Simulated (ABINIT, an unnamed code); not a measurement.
**RbCl (Pm-3m): a worked LO-TO splitting**

Aim: work out the LO frequency and the static dielectric constant of RbCl (Pm-3m) from one linear-response run, then check them.

Program: ABINIT 10.8.3. Level of theory: DFT LDA, scalar-relativistic, plane waves, PseudoDojo norm-conserving pseudopotentials. Results are calculated unless marked as measured.

## Step 1: The relaxed structure

It takes space group Pm-3m (No. 221, cubic). The conventional cell has a = 3.785 Å, b = 3.785 Å, c = 3.785 Å, α = 90.00°, β = 90.00°, γ = 90.00°. Rb has 8 Cl at 3.28 Å nearest. Cl has 8 Rb at 3.28 Å nearest. Farther neighbours and most contacts between anions are not listed.

This is the cell after its relaxation at this level of theory, not the database cell from which that began.

## Step 2: What the response run gave

A linear-response run on the relaxed cell, with the response to an electric field; only its zone-centre results are used. Cutoff 24 Ha, k mesh 6×6×6 with shifts.

Numbers of over 12 decimals in the logs are rounded to 6 here.

The program printed:

```text
[banners, grids, parts of the stress and lines that vanish by symmetry left out]
- input  file    -> dfpt_gamma.abi
- output file    -> dfpt_gamma.abo
- root for input  files -> dfpt_gammai
[...]
DATASET    1 : space group Pm -3 m (#221); Bravais cP (primitive cubic)
[...]
nfft =       32768          nkpt =         108
[...]
DATASET    2 : space group Pm -3 m (#221); Bravais cP (primitive cubic)
[...]
nfft =       32768          nkpt =         108
[...]
== DATASET  1 ==================================================================
[...]
cutoff_energies: {ecut:  24.0, pawecutdg:  -1.0, }
[...]
- 17.00000   7.00000  180309                  znucl, zion, pspdat
[...]
Perturbation : derivative vs k along direction   1
[...]
-ETOT  1  -12.017994039437     -1.202E+01 5.912E-01 0.000E+00
 ETOT  2  -12.047443712341     -2.945E-02 4.460E-03 0.000E+00
 ETOT  3  -12.047690551627     -2.468E-04 1.641E-05 0.000E+00
 ETOT  4  -12.047693102434     -2.551E-06 1.015E-07 0.000E+00
 ETOT  5  -12.047693130985     -2.855E-08 2.985E-09 0.000E+00
[...]
At SCF step   12   max residual=  1.00E-20 < tolwfr=  1.00E-20 =>converged.
[...]
Perturbation : derivative vs k along direction   2
[...]
-ETOT  1  -12.017621907981     -1.202E+01 3.388E-01 0.000E+00
[...]
At SCF step   12   max residual=  1.00E-20 < tolwfr=  1.00E-20 =>converged.
[...]
Perturbation : derivative vs k along direction   3
[...]
-ETOT  1  -12.017994037818     -1.202E+01 5.912E-01 0.000E+00
[...]
At SCF step   12   max residual=  1.00E-20 < tolwfr=  1.00E-20 =>converged.
[...]
1        1       0.8850575458   -0.0000000000
     1        2       0.0000000000    0.0000000000
     1        3       0.0000000000    0.0000000000
     2        1       0.0000000000    0.0000000000
     2        2       0.8850575458    0.0000000000
     2        3       0.0000000000    0.0000000000
     3        1       0.0000000000    0.0000000000
     3        2       0.0000000000    0.0000000000
     3        3       0.8850575457   -0.0000000000
[...]
== DATASET  2 ==================================================================
[...]
cutoff_energies: {ecut:  24.0, pawecutdg:  -1.0, }
[...]
Perturbation : displacement of atom   1   along direction   1
[...]
-ETOT  1   1.091018     -9.664E+02 3.790E+00 4.088E+01
[...]
At SCF step   10       vres2   =  6.30E-14 < tolvrs=  1.00E-10 =>converged.
[...]
At SCF step    8       vres2   =  2.07E-11 < tolvrs=  1.00E-10 =>converged.
[...]
-ETOT  1  0.927110     -1.695E+01 7.596E-01 1.241E+03
[...]
ETOT  7  0.167550     -8.553E-11 1.047E-12 1.178E-09
 ETOT  8  0.167550     -1.211E-12 1.741E-14 1.621E-11
 At SCF step    8       vres2   =  1.62E-11 < tolvrs=  1.00E-10 =>converged.
[...]
Dielectric tensor, in cartesian coordinates,
[...]
1    4   1    4         2.9024804911        -0.0000000000
   1    4   2    4        -0.0000000000        -0.0000000000
   1    4   3    4        -0.0000000000        -0.0000000000
   2    4   1    4        -0.0000000000        -0.0000000000
   2    4   2    4         2.9024804911        -0.0000000000
   2    4   3    4        -0.0000000000        -0.0000000000
   3    4   1    4        -0.0000000000        -0.0000000000
   3    4   2    4        -0.0000000000        -0.0000000000
   3    4   3    4         2.9024804911        -0.0000000000
  Effective charges, in cartesian coordinates,
[...]
1    1   1    4         1.2342601738         0.0000000000
   2    1   1    4         0.0000000000         0.0000000000
   3    1   1    4         0.0000000000         0.0000000000
   1    2   1    4        -1.2331124513         0.0000000000
   2    2   1    4         0.0000000000         0.0000000000
[...]
Effective charges, in cartesian coordinates,
[...]
Rigid-atom elastic tensor , in cartesian coordinates,
[...]
Rigid-atom proper piezoelectric tensor, in cartesian coordinates,
[...]
2    4   2    6         0.0000000000         0.0000000000
   2    4   3    6         0.0000000000         0.0000000000
   3    4   1    5         0.0000000000         0.0000000000
   3    4   2    5         0.0000000000         0.0000000000
   3    4   3    5         0.0000000000         0.0000000000
   3    4   1    6         0.0000000000         0.0000000000
   3    4   2    6         0.0000000000         0.0000000000
   3    4   3    6         0.0000000000         0.0000000000
  Phonon wavevector (reduced coordinates) :  0.00000  0.00000  0.00000
 Phonon energies in Hartree :
[...]
Phonon frequencies in cm-1    :
- -5.255065E-01 -5.255064E-01 -5.255061E-01  1.201043E+02  1.201043E+02
-  1.201043E+02
  Phonon at Gamma, with non-analyticity in the
[...]
Phonon energies in Hartree :
[...]
Phonon frequencies in cm-1    :
- -5.255065E-01 -5.255064E-01 -5.242830E-01  1.201043E+02  1.201043E+02
-  1.827585E+02
  Phonon at Gamma, with non-analyticity in the
[...]
Phonon energies in Hartree :
[...]
Phonon frequencies in cm-1    :
- -5.255065E-01 -5.255061E-01 -5.242833E-01  1.201043E+02  1.201043E+02
-  1.827585E+02
  Phonon at Gamma, with non-analyticity in the
[...]
Phonon energies in Hartree :
[...]
Phonon frequencies in cm-1    :
- -5.255064E-01 -5.255061E-01 -5.242834E-01  1.201043E+02  1.201043E+02
-  1.827585E+02
[...]
fcart2     0.0000000000E+00  0.0000000000E+00  0.0000000000E+00
           strten2     0.0000000000E+00  0.0000000000E+00  0.0000000000E+00
================================================================================
```

```
                       quantity   value
             cell volume Ω (Å³)  54.243
                 mass of Rb (u)  85.468
                 mass of Cl (u)  35.450
     Born charge of Rb, raw (e)   1.234
     Born charge of Cl, raw (e)  -1.233
                             ε∞   2.902
ω(TO) after the sum rule (cm⁻¹)   120.1
```

## Step 3: The calculation

The charges must sum to zero over the cell; taking off their mean, 0.001 e, leaves Z* = 1.234 e on Rb. In the polar mode Rb moves against Cl, so the reduced mass is μ = 85.47 × 35.45 / 120.92 = 25.057 u.

A longitudinal wave builds up a field that adds to the restoring force: ω(LO)² = ω(TO)² + 4π Z*² / (μ Ω ε∞), in Hartree atomic units. With μ = 45676 electron masses and Ω = 366.05 bohr³ the second term is 3.9412e-07 Ha², or 18984 cm⁻² (1 Ha = 219474.6 cm⁻¹).

So ω(LO) = √(14426 + 18984) = 182.8 cm⁻¹, and by the Lyddane-Sachs-Teller relation ε₀ = ε∞ (ω(LO)/ω(TO))² = 6.72.

## Step 4: Check against the program

The analysis program adds the same non-analytic term to the full matrix.

The program printed:

```text
[banners, grids, parts of the stress and lines that vanish by symmetry left out]
-outvars_anaddb: echo values of input variables ----------------------

 Flags :
[...]
Dielectric Tensor and Effective Charges
[...]
Effective charge tensors after
[...]
Phonon wavevector (reduced coordinates) :  0.00000  0.00000  0.00000
 Phonon energies in Hartree :
[...]
Phonon energies in meV     :
-  0.000000E+00  0.000000E+00  0.000000E+00  1.489136E+01  1.489136E+01
-  1.489136E+01
 Phonon frequencies in cm-1    :
-  0.000000E+00  0.000000E+00  0.000000E+00  1.201070E+02  1.201070E+02
-  1.201070E+02
 Phonon frequencies in Thz     :
-  0.000000E+00  0.000000E+00  0.000000E+00  3.600716E+00  3.600716E+00
-  3.600716E+00
 Phonon energies in Kelvin  :
-  0.000000E+00  0.000000E+00  0.000000E+00  1.728071E+02  1.728071E+02
-  1.728071E+02
[...]
-  1  0.00000000E+00  0.00000000E+00  2.12995258E-03
-     0.00000000E+00  0.00000000E+00  0.00000000E+00
-  2  0.00000000E+00  0.00000000E+00  2.12995338E-03
-     0.00000000E+00  0.00000000E+00  0.00000000E+00
[...]
-  1  0.00000000E+00 -2.12995258E-03  0.00000000E+00
-     0.00000000E+00  0.00000000E+00  0.00000000E+00
-  2  0.00000000E+00 -2.12995338E-03  0.00000000E+00
-     0.00000000E+00  0.00000000E+00  0.00000000E+00
[...]
-  1  2.12995258E-03  0.00000000E+00  0.00000000E+00
-     0.00000000E+00  0.00000000E+00  0.00000000E+00
-  2  2.12995338E-03  0.00000000E+00  0.00000000E+00
-     0.00000000E+00  0.00000000E+00  0.00000000E+00
[...]
-  1  0.00000000E+00  0.00000000E+00  1.37180851E-03
-     0.00000000E+00  0.00000000E+00  0.00000000E+00
-  2  0.00000000E+00  0.00000000E+00 -3.30709399E-03
-     0.00000000E+00  0.00000000E+00  0.00000000E+00
[...]
-  1  0.00000000E+00  1.37180851E-03  0.00000000E+00
-     0.00000000E+00  0.00000000E+00  0.00000000E+00
-  2  0.00000000E+00 -3.30709399E-03  0.00000000E+00
-     0.00000000E+00  0.00000000E+00  0.00000000E+00
[...]
-  1  1.37180851E-03  0.00000000E+00  0.00000000E+00
-     0.00000000E+00  0.00000000E+00  0.00000000E+00
-  2 -3.30709399E-03  0.00000000E+00  0.00000000E+00
-     0.00000000E+00  0.00000000E+00  0.00000000E+00
[...]
-     1         -0.000000    -0.000000    -0.000000     0.000000
-     2         -0.000000     0.000000    -0.000000     0.000000
-     3         -0.000000    -0.000000     0.000000     0.000000
-     4         -0.000000    -0.000000     1.612227     1.612227
-     5          0.000006     1.612227     0.000000     1.612227
-     6          1.612227    -0.000006     0.000000     1.612227
[...]
-   1     Real    0.0000E+00  0.0000E+00  0.0000E+00  0.0000E+00  0.0000E+00  0.0000E+00  0.0000E+00
[...]
-  5.479613E+00
 Phonon energies in Kelvin  :
-  0.000000E+00  0.000000E+00  0.000000E+00  1.728071E+02  1.728071E+02
-  2.629800E+02
[...]
-  1  0.00000000E+00  0.00000000E+00  2.12995258E-03
-     0.00000000E+00  0.00000000E+00  0.00000000E+00
-  2  0.00000000E+00  0.00000000E+00  2.12995338E-03
-     0.00000000E+00  0.00000000E+00  0.00000000E+00
[...]
Phonon at Gamma, with non-analyticity in the
[...]
Phonon energies in Hartree :
[...]
Phonon energies in meV     :
-  0.000000E+00  0.000000E+00  0.000000E+00  1.489136E+01  1.489136E+01
-  2.266186E+01
 Phonon frequencies in cm-1    :
-  0.000000E+00  0.000000E+00  0.000000E+00  1.201070E+02  1.201070E+02
-  1.827802E+02
 Phonon frequencies in Thz     :
-  0.000000E+00  0.000000E+00  0.000000E+00  3.600716E+00  3.600716E+00
-  5.479613E+00
 Phonon energies in Kelvin  :
-  0.000000E+00  0.000000E+00  0.000000E+00  1.728071E+02  1.728071E+02
-  2.629800E+02
[...]
Phonon at Gamma, with non-analyticity in the
[...]
Phonon energies in Hartree :
[...]
Phonon energies in meV     :
-  0.000000E+00  0.000000E+00  0.000000E+00  1.489136E+01  1.489136E+01
-  2.266186E+01
 Phonon frequencies in cm-1    :
-  0.000000E+00  0.000000E+00  0.000000E+00  1.201070E+02  1.201070E+02
-  1.827802E+02
 Phonon frequencies in Thz     :
-  0.000000E+00  0.000000E+00  0.000000E+00  3.600716E+00  3.600716E+00
-  5.479613E+00
 Phonon energies in Kelvin  :
-  0.000000E+00  0.000000E+00  0.000000E+00  1.728071E+02  1.728071E+02
-  2.629800E+02
[...]
-  1  6.43779710E-07 -2.12995169E-03 -1.88485451E-06
-     0.00000000E+00  0.00000000E+00  0.00000000E+00
-  2  6.43932848E-07 -2.12995234E-03 -1.88470233E-06
-     0.00000000E+00  0.00000000E+00  0.00000000E+00
[...]
-  1  2.12995247E-03  6.43442699E-07  4.82466341E-07
-     0.00000000E+00  0.00000000E+00  0.00000000E+00
-  2  2.12995312E-03  6.43290057E-07  4.82313638E-07
-     0.00000000E+00  0.00000000E+00  0.00000000E+00
[...]
-  1  1.51251677E-04  8.85504483E-04 -1.03675616E-03
-     0.00000000E+00  0.00000000E+00  0.00000000E+00
-  2 -3.64630711E-04 -2.13473421E-03  2.49936492E-03
-     0.00000000E+00  0.00000000E+00  0.00000000E+00
[...]
-  1  1.10981770E-03 -6.85896645E-04 -4.23921055E-04
-     0.00000000E+00  0.00000000E+00  0.00000000E+00
-  2 -2.67549838E-03  1.65352865E-03  1.02196973E-03
-     0.00000000E+00  0.00000000E+00  0.00000000E+00
[...]
Direction                     Dielectric constant
[...]
Elastic Tensor (clamped ion) (unit:10^2GP):
[...]
Elastic Tensor (relaxed ion) (unit:10^2GP):
[...]
0.0000000  -0.0000000  -0.0000000   0.0000000   7.4257627  -0.0000000
  -0.0000000   0.0000000   0.0000000  -0.0000000  -0.0000000   7.4257608
-
```

```csv
quantity,by hand,program
ω(LO) (cm⁻¹),182.8,182.8
ε₀,6.72,6.72
```

## Step 5: What came out

| Quantity | Value |
| --- | --- |
| TO mode | 120.1 cm⁻¹ |
| LO mode | 182.8 cm⁻¹ |
| static dielectric constant | 6.722 |

The LO mode of RbCl (Pm-3m) lies at 183 cm⁻¹, 63 cm⁻¹ above the TO mode; the formula meets the program within 0.1 cm⁻¹, as it must for a cubic crystal with one polar mode. ω(LO)² − ω(TO)² goes with Z*²/ε∞: an error of 5 % in ε∞ would move the LO mode by 2.5 cm⁻¹, and semilocal functionals tend to overestimate ε∞. These are harmonic values at zero temperature, at the volume of this functional, for the structure held cubic; stability elsewhere in the zone is no part of this calculation.

Wall times in the study that this comes from, which may hold more runs than are used here (ABINIT, LDA, RbCl, 2 atoms, k-mesh 6×6×6, cutoff 24 Ha), on shared hosts:

| run | hardware | wall time |
| --- | --- | --- |
| single point | 2 MPI ranks of Arm Neoverse N1 | 7.2 s |
| zone-centre linear response | 2 MPI ranks of Arm Neoverse N1 | 3.6 min |
| zone-centre analysis | 1 thread of Arm Neoverse N1 | 0.58 s |

Each time is that of one step. Some steps read the files of earlier runs, which need not all be listed here.

[Host names and launcher messages were left out of these logs when they were recorded.]

[Logs are printed without paths, hosts, clocks, repeated set-up lines and the standing remarks that a program may print on its own settings, such as how far it seeks lower states.]

[Hosts, paths, dates, database ids (printed as entryN), source tags and the programs' standing remarks are cut or masked in the printed files.]
